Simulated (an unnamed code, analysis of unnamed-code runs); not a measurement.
# V_K centre in BaF2: hyperfine coupling, PBE

Aim: the hyperfine coupling of the V_K centre in BaF2, to be set beside the measurement. Set-up: PBE, 96-site cell, measured lattice, 420 eV, k: the single point 1/4 1/4 1/4 then 2x2x2 shifted 0.5 0.5 0.5. The model is a cell of 96 host atoms. The isotropic coupling follows from the spin density at the nucleus, the nuclear g-factor and the total spin. The measured lattice removes the functional's error in the volume.

**The experiment.** 19F of the F2- molecule, contact part, printed as 269 G: 753.9 MHz, by EPR (spin resonance) (quoted in “Geometry and charge distribution of H centres in the fluorite structure”, 1981, S Parker, K S Song, C R A Catlow and A M Stoneham, quoting earlier work (1974)).

Main program and level: unnamed code; plane-wave PAW DFT, PBE; relaxation of all atoms of a defect supercell.

## Step 1: Set-up

The cell holds 96 atoms: 32 Ba and 64 F. Cell: a = 12.400 Å, b = 12.400 Å, c = 12.400 Å, α = 90.0°, β = 90.0°, γ = 90.0°. It derives from BaF2 (space group Fm-3m). Nearest the centre at fractional (0.250, 0.375, 0.375): F6 at 0.98 Å, F12 at 0.98 Å, Ba16 at 2.19 Å, Ba27 at 2.19 Å, F9 at 3.47 Å, F10 at 3.47 Å, F22 at 3.47 Å, F33 at 3.47 Å. The cell carries charge +1.

The host's primitive cell comes from a first run (plane-wave PAW DFT, PBE; relaxation of the host's atoms at the measured cell): vectors of 4.384, 4.384 and 4.384 Å. That is 19.86 Å³ an atom. The supercell is built on it.

## Step 2: Relaxation, charge +1

Every later number rests on the structure around the defect, so the atoms are relaxed at the host's lattice first.

Contents of relax/input.yaml:

```yaml
relax:
  f_tol: 0.02
  max_steps: 80
  escape_saddle: false
crystal:
  lattice:
    - [12.4002, 0.0, 0.0]
    - [0.0, 12.4002, 0.0]
    - [0.0, 0.0, 12.4002]
  atoms:
    - { symbol: Ba, position: [0.0, 0.0, 0.0] }
    - { symbol: Ba, position: [0.0, 0.25, 0.25] }
    - { symbol: Ba, position: [0.25, 0.0, 0.25] }
    - { symbol: Ba, position: [0.25, 0.25, 0.0] }
    - { symbol: F, position: [0.125, 0.125, 0.125] }
    - { symbol: F, position: [0.17137022, 0.375, 0.375] }
    - { symbol: F, position: [0.375, 0.125, 0.375] }
    - { symbol: F, position: [0.375, 0.375, 0.125] }
    - { symbol: F, position: [0.125, 0.125, 0.375] }
    - { symbol: F, position: [0.125, 0.375, 0.125] }
    - { symbol: F, position: [0.375, 0.125, 0.125] }
    - { symbol: F, position: [0.32862978, 0.375, 0.375] }
[... 1 atom line left out ...]
    - { symbol: Ba, position: [0.0, 0.25, 0.75] }
[... 1 atom line left out ...]
    - { symbol: Ba, position: [0.25, 0.25, 0.5] }
    - { symbol: F, position: [0.125, 0.125, 0.625] }
[... 2 atom lines left out ...]
    - { symbol: F, position: [0.375, 0.375, 0.625] }
[... 1 atom line left out ...]
    - { symbol: F, position: [0.125, 0.375, 0.625] }
    - { symbol: F, position: [0.375, 0.125, 0.625] }
[... 1 atom line left out ...]
    - { symbol: Ba, position: [0.0, 0.5, 0.0] }
    - { symbol: Ba, position: [0.0, 0.75, 0.25] }
    - { symbol: Ba, position: [0.25, 0.5, 0.25] }
[... 1 atom line left out ...]
    - { symbol: F, position: [0.125, 0.625, 0.125] }
[... 1 atom line left out ...]
    - { symbol: F, position: [0.375, 0.625, 0.375] }
[... 1 atom line left out ...]
    - { symbol: F, position: [0.125, 0.625, 0.375] }
[... 1 atom line left out ...]
    - { symbol: F, position: [0.375, 0.625, 0.125] }
[... 1 atom line left out ...]
    - { symbol: Ba, position: [0.0, 0.5, 0.5] }
[... 1 atom line left out ...]
    - { symbol: Ba, position: [0.25, 0.5, 0.75] }
    - { symbol: Ba, position: [0.25, 0.75, 0.5] }
    - { symbol: F, position: [0.125, 0.625, 0.625] }
[... 5 atom lines left out ...]
    - { symbol: F, position: [0.375, 0.625, 0.625] }
[... 2 atom lines left out ...]
    - { symbol: Ba, position: [0.5, 0.25, 0.25] }
[... 3 atom lines left out ...]
    - { symbol: F, position: [0.625, 0.375, 0.375] }
    - { symbol: F, position: [0.875, 0.125, 0.375] }
    - { symbol: F, position: [0.875, 0.375, 0.125] }
    - { symbol: F, position: [0.625, 0.125, 0.375] }
    - { symbol: F, position: [0.625, 0.375, 0.125] }
[... 1 atom line left out ...]
    - { symbol: F, position: [0.875, 0.375, 0.375] }
    - { symbol: Ba, position: [0.5, 0.0, 0.5] }
    - { symbol: Ba, position: [0.5, 0.25, 0.75] }
[... 5 atom lines left out ...]
    - { symbol: F, position: [0.875, 0.375, 0.625] }
[... 1 atom line left out ...]
    - { symbol: F, position: [0.625, 0.375, 0.625] }
[... 2 atom lines left out ...]
    - { symbol: Ba, position: [0.5, 0.5, 0.0] }
    - { symbol: Ba, position: [0.5, 0.75, 0.25] }
[... 4 atom lines left out ...]
    - { symbol: F, position: [0.875, 0.625, 0.375] }
[... 1 atom line left out ...]
    - { symbol: F, position: [0.625, 0.625, 0.375] }
[... 3 atom lines left out ...]
    - { symbol: Ba, position: [0.5, 0.5, 0.5] }
[... 10 atom lines left out ...]
    - { symbol: F, position: [0.875, 0.875, 0.875] }
total_charge: 1
basis:
  ecutwfc: 420
  xc_grid: 2
hamiltonian:
  xc: pbe
kpoints:
  mp_grid: { grid: [1, 1, 1], shift: [0.25, 0.25, 0.25] }
magnetization:
  spin_polarized: true
  initial_magnetization: 1
  spin_locking: { lock_magnetization: hard }
scf:
  occupations: { method: fermi_dirac, width: 0.01 }
  max_iter: 120
output:
  forces: true
checkpoint:
  write: "../relax.run"
  compress: false
  write_wavefunctions: true
  write_every: 100000
```

Launch:

```
dft run input.yaml --threads 8 --pin off --max-ram 14131MiB --backend cpu --events-out ev --progress --plain --runs-dir out
```

Numbers of over 12 decimals in the logs are rounded to 6 here.

What it wrote:

```text
[... repeated set-up lines and file paths are left out, and long positions are rounded to six places ...]
Engine: dft, aarch64-unknown-linux-gnu
Pseudopotentials: kind: paw
Pseudopotential: Ba, paw, valence charge 10, recommended cutoff 420 eV (normal), Ba.paw
Pseudopotential: F, paw, valence charge 7, recommended cutoff 420 eV (normal), F.paw
Functional definition: PBE
  parameter kappa = 0.804
  parameter beta = 0.066725
  exchange = pbe_x(kappa = kappa, mu = beta*pi^2/3)
  correlation = pbe_c(beta = beta)
Crystal: 96 atoms, lattice volume = 1906.716 Å³
Basis set: ecut = 420 eV, 37385 PW (Γ), exchange–correlation on 180×180×180 points (8 copies of the dense FFT grid, shifted against one another)
Bands: 480, of which v1, the nominal top of the filled ones, is band 384 counted from 1 (383 counted from 0)
Symmetry: 4 space group operations
k-points: 1
Non-local potential: Ba, projectors of the file, l = 0: 3, l = 1: 2, l = 2: 2, l = 3: 2
Non-local potential: F, projectors of the file, l = 0: 2, l = 1: 2, l = 2: 1
PAW form: soft (Blöchl's): semilocal exchange-correlation on the pseudo side does not see the compensation charge
PAW one-centre angular grid: Ba, 194 points (default); XC on 64 Gauss nodes
PAW one-centre angular grid: F, 110 points (default); XC on 64 Gauss nodes
Initial density: superposition of atomic densities (chi_scale 0.1, normalization cell, long waves kept (reshape's long-wave potential 0.08 eV rms))
Starting moments: Σ|m| = 1 μB on 96 of 96 sites
Initial wavefunctions: pseudopotential atomic-orbital guess
Functional: x = pbe(κ = 0.804, μ = 0.219515), c = pbe(β = 0.066725)
SCF iter   1: F=—  HF=-242408.438937 eV  |F-HF|=—  |Δ(HF+E_count)|=         —  Δρ=7.04e-2 (↑6.86e-2 ↓7.04e-2)  dr2=3.36e2  dr2_m=7.45e-1  M=1.000 μB ∫|m|=1.126 μB  β_m=0.30  ethr=3.10e-3  ⟨swp⟩=7.0  Hψ=4830  notcnv=0  defer=132
preconditioner: auto → Resta (q_TF=auto, 2.344 Å⁻¹)  ε∞=3.8  [insulator: Δε(μ)=1.204 eV  Ē_g=13.391 eV  σ=0.010 eV  W_gap=1.00  n_scr=436 (ndim 8)  ℏωp=22.5 eV  f_vac=0.000  D(μ)=0.00/eV (n_scr^D=0)  ε∞_Penn≈3.8]
spin=Collinear: Resta preconditioning applied to the charge; magnetization (m = ρ↑ − ρ↓) channel mixes plain (no charge-response kernel on spin).
SCF iter   2: F=—  HF=-242334.432385 eV  |F-HF|=—  |Δ(HF+E_count)|=    7.40e1  Δρ=2.03e-2 (↑1.80e-2 ↓2.03e-2)  dr2=4.99e1  dr2_m=6.31e-1  M=1.000 μB ∫|m|=1.099 μB  β_m=0.35  ethr=3.10e-3  ⟨swp⟩=4.0  Hψ=2223  notcnv=0  defer=182
SCF iter   3: F=—  HF=-242323.277116 eV  |F-HF|=—  |Δ(HF+E_count)|=    1.12e1  Δρ=1.52e-2 (↑1.05e-2 ↓1.52e-2)  dr2=2.05e1  dr2_m=3.44e-1  M=1.000 μB ∫|m|=1.164 μB  β_m=0.58  ethr=3.10e-3  ⟨swp⟩=4.0  Hψ=1872  notcnv=0  defer=180
SCF iter   4: F=—  HF=-242320.995766 eV  |F-HF|=—  |Δ(HF+E_count)|=    2.28e0  Δρ=1.80e-2 (↑8.14e-3 ↓1.80e-2)  dr2=1.42e1  dr2_m=6.50e-1  M=1.000 μB ∫|m|=1.171 μB  β_m=0.56  ethr=2.67e-3  ⟨swp⟩=4.5  Hψ=1716  notcnv=0  defer=182
SCF iter   5: F=—  HF=-242318.615125 eV  |F-HF|=—  |Δ(HF+E_count)|=    2.38e0  Δρ=1.29e-2 (↑2.37e-3 ↓1.29e-2)  dr2=4.19e0  dr2_m=7.05e-1  M=1.000 μB ∫|m|=1.188 μB  β_m=0.66  ethr=1.86e-3  ⟨swp⟩=4.0  Hψ=1828  notcnv=0  defer=182
SCF iter   6: F=—  HF=-242318.504995 eV  |F-HF|=—  |Δ(HF+E_count)|=   1.10e-1  Δρ=8.88e-3 (↑1.31e-3 ↓8.88e-3)  dr2=2.22e0  dr2_m=3.36e-1  M=1.000 μB ∫|m|=1.160 μB  β_m=0.83  ethr=5.46e-4  ⟨swp⟩=9.5  Hψ=2797  notcnv=0  defer=181
SCF iter   7: F=—  HF=-242318.753138 eV  |F-HF|=—  |Δ(HF+E_count)|=   2.48e-1  Δρ=1.13e-2 (↑4.30e-4 ↓1.13e-2)  dr2=3.06e0  dr2_m=5.66e-1  M=1.000 μB ∫|m|=1.151 μB  β_m=0.92  ethr=2.89e-4  ⟨swp⟩=8.0  Hψ=2831  notcnv=0  defer=180
SCF iter   8: F=—  HF=-242318.726432 eV  |F-HF|=—  |Δ(HF+E_count)|=   2.67e-2  Δρ=1.27e-2 (↑1.12e-3 ↓1.27e-2)  dr2=4.50e0  dr2_m=6.55e-1  M=1.000 μB ∫|m|=1.163 μB  β_m=0.61  ethr=2.89e-4  ⟨swp⟩=4.0  Hψ=1318  notcnv=0  defer=180
SCF iter   9: F=—  HF=-242318.508714 eV  |F-HF|=—  |Δ(HF+E_count)|=   2.18e-1  Δρ=1.03e-3 (↑3.84e-4 ↓1.03e-3)  dr2=3.36e-2  dr2_m=3.10e-3  M=1.000 μB ∫|m|=1.069 μB  β_m=0.55  ethr=2.89e-4  ⟨swp⟩=4.0  Hψ=809  notcnv=0  defer=180
SCF iter  10: F=—  HF=-242318.513051 eV  |F-HF|=—  |Δ(HF+E_count)|=   4.34e-3  Δρ=3.56e-3 (↑2.94e-4 ↓3.56e-3)  dr2=3.38e-1  dr2_m=5.48e-2  M=1.000 μB ∫|m|=1.085 μB  β_m=0.55  ethr=4.37e-6  ⟨swp⟩=5.5  Hψ=1658  notcnv=0  defer=180
SCF iter  11: F=—  HF=-242318.516548 eV  |F-HF|=—  |Δ(HF+E_count)|=   3.50e-3  Δρ=5.07e-3 (↑1.19e-4 ↓5.07e-3)  dr2=6.54e-1  dr2_m=1.13e-1  M=1.000 μB ∫|m|=1.073 μB  β_m=0.46  ethr=4.37e-6  ⟨swp⟩=5.5  Hψ=1206  notcnv=0  defer=180
SCF iter  12: F=—  HF=-242318.521273 eV  |F-HF|=—  |Δ(HF+E_count)|=   4.72e-3  Δρ=4.86e-3 (↑6.02e-5 ↓4.86e-3)  dr2=5.99e-1  dr2_m=1.03e-1  M=1.000 μB ∫|m|=1.096 μB  β_m=0.73  ethr=4.37e-6  ⟨swp⟩=5.0  Hψ=1360  notcnv=0  defer=180
SCF iter  13: F=—  HF=-242318.513729 eV  |F-HF|=—  |Δ(HF+E_count)|=   7.54e-3  Δρ=2.12e-3 (↑6.88e-5 ↓2.12e-3)  dr2=1.18e-1  dr2_m=1.97e-2  M=1.000 μB ∫|m|=1.073 μB  β_m=0.85  ethr=4.37e-6  ⟨swp⟩=2.5  Hψ=1343  notcnv=0  defer=180
SCF iter  14: F=—  HF=-242318.512536 eV  |F-HF|=—  |Δ(HF+E_count)|=   1.19e-3  Δρ=5.30e-4 (↑3.96e-5 ↓5.30e-4)  dr2=7.04e-3  dr2_m=1.19e-3  M=1.000 μB ∫|m|=1.066 μB  β_m=0.71  ethr=4.37e-6  ⟨swp⟩=3.0  Hψ=961  notcnv=0  defer=180
SCF iter  15: F=—  HF=-242318.515921 eV  |F-HF|=—  |Δ(HF+E_count)|=   3.38e-3  Δρ=1.22e-3 (↑3.51e-5 ↓1.22e-3)  dr2=3.75e-2  dr2_m=6.51e-3  M=1.000 μB ∫|m|=1.065 μB  β_m=0.86  ethr=9.17e-7  ⟨swp⟩=1.0  Hψ=780  notcnv=0  defer=180  recentre
SCF iter  16: F=—  HF=-242318.515684 eV  |F-HF|=—  |Δ(HF+E_count)|=   2.37e-4  Δρ=5.05e-4 (↑3.63e-5 ↓5.05e-4)  dr2=6.60e-3  dr2_m=1.07e-3  M=1.000 μB ∫|m|=1.066 μB  β_m=0.55  ethr=9.17e-7  ⟨swp⟩=1.0  Hψ=780  notcnv=0  defer=180
SCF iter  17: F=—  HF=-242318.515555 eV  |F-HF|=—  |Δ(HF+E_count)|=   1.28e-4  Δρ=1.97e-4 (↑9.12e-6 ↓1.97e-4)  dr2=1.09e-3  dr2_m=1.73e-4  M=1.000 μB ∫|m|=1.067 μB  β_m=0.56  ethr=8.61e-7  ⟨swp⟩=1.0  Hψ=780  notcnv=0  defer=180
SCF iter  18: F=—  HF=-242318.515542 eV  |F-HF|=—  |Δ(HF+E_count)|=   1.35e-5  Δρ=6.45e-5 (↑1.74e-5 ↓6.45e-5)  dr2=1.29e-4  dr2_m=1.33e-5  M=1.000 μB ∫|m|=1.067 μB  β_m=0.43  ethr=1.42e-7  ⟨swp⟩=1.0  Hψ=780  notcnv=0  defer=180
SCF iter  19: F=—  HF=-242318.515538 eV  |F-HF|=—  |Δ(HF+E_count)|=   3.92e-6  Δρ=3.82e-5 (↑6.64e-6 ↓3.82e-5)  dr2=3.76e-5  dr2_m=6.20e-6  M=1.000 μB ∫|m|=1.067 μB  β_m=0.57  ethr=1.68e-8  ⟨swp⟩=1.5  Hψ=781  notcnv=0  defer=180
SCF iter  20: F=—  HF=-242318.515539 eV  |F-HF|=—  |Δ(HF+E_count)|=   1.48e-6  Δρ=5.43e-5 (↑2.75e-6 ↓5.43e-5)  dr2=7.46e-5  dr2_m=1.28e-5  M=1.000 μB ∫|m|=1.067 μB  β_m=0.46  ethr=4.90e-9  ⟨swp⟩=1.0  Hψ=780  notcnv=0  defer=180
[...]
relax step   4: F+E_penalty+E_count = -242319.88901583 eV  Δ(F+E_penalty+E_count) = -2.853e-1 eV  max|allowed force component| = 4.463e-1 eV/Å  Δτ_max = 0.2000 Å  (17 SCF iters, dr2 threshold 1.06e-5 eV, accepted)
relax step   5: F+E_penalty+E_count = -242320.04033324 eV  Δ(F+E_penalty+E_count) = -1.513e-1 eV  max|allowed force component| = 3.908e-2 eV/Å  Δτ_max = 0.2000 Å  (10 SCF iters, dr2 threshold 8.48e-5 eV, accepted)
relax step   6: F+E_penalty+E_count = -242320.04038123 eV  Δ(F+E_penalty+E_count) = -4.799e-5 eV  max|allowed force component| = 3.729e-2 eV/Å  Δτ_max = 0.0000 Å  (7 SCF iters, accepted)
SCF iter   1: F=—  HF=-242320.048226 eV  |F-HF|=—  |Δ(HF+E_count)|=         —  Δρ=9.35e-4 (↑4.19e-4 ↓9.35e-4)  dr2=4.85e-2  dr2_m=2.86e-3  M=1.000 μB ∫|m|=1.050 μB  β_m=0.30  ethr=3.40e-5  ⟨swp⟩=5.0  Hψ=2286  notcnv=0  defer=184
SCF iter   2: F=—  HF=-242320.043649 eV  |F-HF|=—  |Δ(HF+E_count)|=   4.58e-3  Δρ=6.01e-4 (↑3.59e-4 ↓6.01e-4)  dr2=1.60e-2  dr2_m=5.66e-4  M=1.000 μB ∫|m|=1.046 μB  β_m=0.27  ethr=6.32e-6  ⟨swp⟩=2.0  Hψ=1112  notcnv=0  defer=184
SCF iter   3: F=—  HF=-242320.041886 eV  |F-HF|=—  |Δ(HF+E_count)|=   1.76e-3  Δρ=2.54e-4 (↑2.32e-4 ↓2.54e-4)  dr2=4.17e-3  dr2_m=1.29e-4  M=1.000 μB ∫|m|=1.045 μB  β_m=0.37  ethr=2.09e-6  ⟨swp⟩=2.0  Hψ=782  notcnv=0  defer=184
SCF iter   4: F=—  HF=-242320.041079 eV  |F-HF|=—  |Δ(HF+E_count)|=   8.07e-4  Δρ=1.88e-4 (↑9.64e-5 ↓1.88e-4)  dr2=1.50e-3  dr2_m=7.24e-5  M=1.000 μB ∫|m|=1.045 μB  β_m=0.32  ethr=5.43e-7  ⟨swp⟩=3.0  Hψ=1613  notcnv=0  defer=184
SCF iter   5: F=—  HF=-242320.040868 eV  |F-HF|=—  |Δ(HF+E_count)|=   2.11e-4  Δρ=5.85e-5 (↑3.89e-5 ↓5.85e-5)  dr2=1.38e-4  dr2_m=9.69e-6  M=1.000 μB ∫|m|=1.045 μB  β_m=0.36  ethr=1.95e-7  ⟨swp⟩=2.5  Hψ=1257  notcnv=0  defer=184
SCF iter   6: F=—  HF=-242320.040848 eV  |F-HF|=—  |Δ(HF+E_count)|=   1.97e-5  Δρ=3.90e-5 (↑2.51e-5 ↓3.90e-5)  dr2=6.18e-5  dr2_m=2.61e-6  M=1.000 μB ∫|m|=1.045 μB  β_m=0.36  ethr=1.80e-8  ⟨swp⟩=2.0  Hψ=1016  notcnv=0  defer=184
SCF iter   7: F=—  HF=-242320.044456 eV  |F-HF|=—  |Δ(HF+E_count)|=   3.61e-3  Δρ=1.83e-5 (↑1.43e-5 ↓1.83e-5)  dr2=1.59e-5  dr2_m=7.26e-7  M=1.000 μB ∫|m|=1.045 μB  β_m=0.40  ethr=8.06e-9  ⟨swp⟩=1.5  Hψ=1152  notcnv=0  defer=184
SCF iter   8: F=—  HF=-242320.044458 eV  |F-HF|=—  |Δ(HF+E_count)|=   2.22e-6  Δρ=1.23e-5 (↑5.47e-6 ↓1.23e-5)  dr2=7.28e-6  dr2_m=4.32e-7  M=1.000 μB ∫|m|=1.045 μB  β_m=0.36  ethr=2.07e-9  ⟨swp⟩=2.5  Hψ=1334  notcnv=0  defer=184
SCF iter   9: F=—  HF=-242320.044458 eV  |F-HF|=—  |Δ(HF+E_count)|=   8.75e-8  Δρ=4.83e-6 (↑3.05e-6 ↓4.83e-6)  dr2=1.17e-6  dr2_m=9.35e-8  M=1.000 μB ∫|m|=1.045 μB  β_m=0.43  ethr=9.49e-10  ⟨swp⟩=1.0  Hψ=776  notcnv=0  defer=184
SCF iter  10: F=—  HF=-242320.044458 eV  |F-HF|=—  |Δ(HF+E_count)|=   2.73e-7  Δρ=3.78e-6 (↑1.97e-6 ↓3.78e-6)  dr2=6.00e-7  dr2_m=3.71e-8  M=1.000 μB ∫|m|=1.045 μB  β_m=0.41  ethr=1.53e-10  ⟨swp⟩=2.5  Hψ=1401  notcnv=0  defer=184
SCF iter  11: F=-242320.044458 eV  HF=-242320.044458 eV  |F-HF|=1.26e-8  |Δ(HF+E_count)|=   1.07e-7  Δρ=1.56e-6 (↑9.81e-7 ↓1.56e-6)  dr2=9.02e-8  dr2_m=4.74e-9  M=1.000 μB ∫|m|=1.045 μB  ethr=1.30e-11  ⟨swp⟩=2.0  Hψ=2807  notcnv=0
SCF 7 converged in 11 iterations: F = -242320.044458 eV  dr2 = 9.02e-8
relax step   7: F+E_penalty+E_count = -242320.04445842 eV  Δ(F+E_penalty+E_count) = -4.077e-3 eV  max|allowed force component| = 6.719e-3 eV/Å  Δτ_max = 0.0170 Å  (11 SCF iters, accepted)
NSCF: frozen V_eff on 1 k-points
the band table was solved once a step of the walk had ended and its energy, with any forces and stress, was formed, with the checks that follow a solve (3701 applications of the Hamiltonian). They found nothing against the state; [...]
SCF converged after 11 iterations
Stability checked in part: among states of this total moment the steps that led to this state did not find it unstable. No probe was made; neither looks for a lower state of another moment (fixed_total_moment; see scf.lower_state_search)
Magnetization: 1.0000 μB (384.0000 up, 383.0000 down)
Absolute magnetization: 1.0449 μB (∫|ρ↑−ρ↓|, with the PAW one-centre terms)
Spin contamination: 0.0001 ħ² per cell (⟨S²⟩ above its minimum at these occupations)
Per-site moments (μB) at R_I (Å): [(0.000952215, 1.107322), (0.000961514, 1.106964), (0.000951578, 1.107161), [... 93 left out ...]
Free energy (F): -242320.044458 eV
Harris-Foulkes:  -242320.044458 eV  (|F-HF|=1.26e-8)
Internal energy: -242320.010850 eV  (E = F + TS)
E sigma→0 (E₀):  -242320.027654 eV
Entropy (-TS):   -0.033609 eV (-0.350 meV/atom)
Fermi energy:    3.081797 (↑ 6.691661, ↓ 3.081797) eV
--- Per-component energies (eV) ---
  E_band       = -3271.587988
  E_kinetic    = 18666.210960
  E_local      = -49580.669281  (includes V_loc(G=0)·N_el)
  E_nonlocal   = 6512.403272
  E_hartree    = 18730.187030
  E_xc         = -10553.298653
  E_vxc        = -10969.593898  (∫ρ·V_xc dr)
  E_paw        = -180048.866668  (= ΣΔE_a)
  E_vpaw       = -5360.445337  (= ΣTr[D̂ρ^β])
  E_aug_tail   = 0.132311  (compensation charges beyond the density's cutoff)
  E_ewald      = -46046.109820
  E_smearing   = -0.033609  (= −TS)
  E_closure    = 0.000000  (closes the sum)
  E_deformation_potential = 14.800327  (in the stress; not in F)
  Σ components = -242320.044458   (vs F -242320.044458, Δ=0.00e0)
--- Forces (eV/Å), atoms counted from 1 ---
  atom   1  Ba    -0.00032160    -0.00115178    -0.00115178
  atom   2  Ba     0.00004492     0.00445348     0.00445348
  [... 3 atoms left out ...]
  atom   6  F     -0.00014393    -0.00012823    -0.00012823
  [... 2 atoms left out ...]
  atom   9  F      0.00064543    -0.00056831    -0.00083495
  atom  10  F      0.00064543    -0.00083495    -0.00056831
  [... 1 atom left out ...]
  atom  12  F      0.00014393     0.00012823     0.00012823
  [... 3 atoms left out ...]
  atom  16  Ba     0.00000000     0.00671918    -0.00671918
  [... 3 atoms left out ...]
  atom  20  F     -0.00064543     0.00083495     0.00056831
  [... 1 atom left out ...]
  atom  22  F      0.00082527     0.00018183     0.00065451
  [... 4 atoms left out ...]
  atom  27  Ba     0.00000000    -0.00671918     0.00671918
  [... 3 atoms left out ...]
  atom  31  F     -0.00064543     0.00056831     0.00083495
  [... 1 atom left out ...]
  atom  33  F      0.00082527     0.00065451     0.00018183
  [... 63 atoms left out ...]
  max |Σ_I F_I| component: 1.29e-18 eV/Å
--- Band table (eV) ---
  k-point 0 ↑: bands = ["-19.8124", "-19.7412", "-19.7410", "-19.7409", [... 472 left out ...] "13.1090", "13.2010", "13.2010", "13.2010"]
  k-point 0 ↓: bands = ["-19.8102", "-19.7393", "-19.7391", "-19.7390", [... 472 left out ...] "13.1099", "13.2040", "13.2041", "13.2041"]
--- Relaxed structure (7 steps of the walk, 7 accepted, 0 SCFs on fresh bases) ---
  F+E_penalty+E_count = -242320.04445842 eV   max|allowed force component| = 6.719e-3 eV/Å
  atoms:
    - { symbol: Ba, position: [1.6477628309825227e-5, 2.554554294986268e-5, 2.5545542949862553e-5] }
    - { symbol: Ba, position: [3.832778747649829e-5, 0.249960, 0.249960] }
    [... 3 atoms left out ...]
    - { symbol: F, position: [0.125039, 0.374979, 0.374979] }
    [... 2 atoms left out ...]
    - { symbol: F, position: [0.125005, 0.125017, 0.375096] }
    - { symbol: F, position: [0.125005, 0.375096, 0.125017] }
    [... 1 atom left out ...]
    - { symbol: F, position: [0.374961, 0.375021, 0.375021] }
    [... 3 atoms left out ...]
    - { symbol: Ba, position: [0.25, 0.249875, 0.500125] }
    [... 3 atoms left out ...]
    - { symbol: F, position: [0.374995, 0.374904, 0.624983] }
    [... 1 atom left out ...]
    - { symbol: F, position: [0.125001, 0.374974, 0.625020] }
    [... 4 atoms left out ...]
    - { symbol: Ba, position: [0.25, 0.500125, 0.249875] }
    [... 3 atoms left out ...]
    - { symbol: F, position: [0.374995, 0.624983, 0.374904] }
    [... 1 atom left out ...]
    - { symbol: F, position: [0.125001, 0.625020, 0.374974] }
    [... 63 atoms left out ...]
```

Elapsed: 5.8 min, on 8 threads of Arm Neoverse V1, shared host; peak memory 7.9 GiB; 44 min of CPU time.

(Continued in part 2 of 2.)

[Logs are printed without paths, hosts, clocks, repeated set-up lines and the standing remarks that a program may print on its own settings, such as how far it seeks lower states.]

[Hosts, paths, dates, database ids (printed as entryN), source tags and the programs' standing remarks are cut or masked in the printed files.]

[For some hosts the program warned that the k-mesh of the response run may be too coarse for force constants and the static dielectric constant; such warnings are not shown here.]
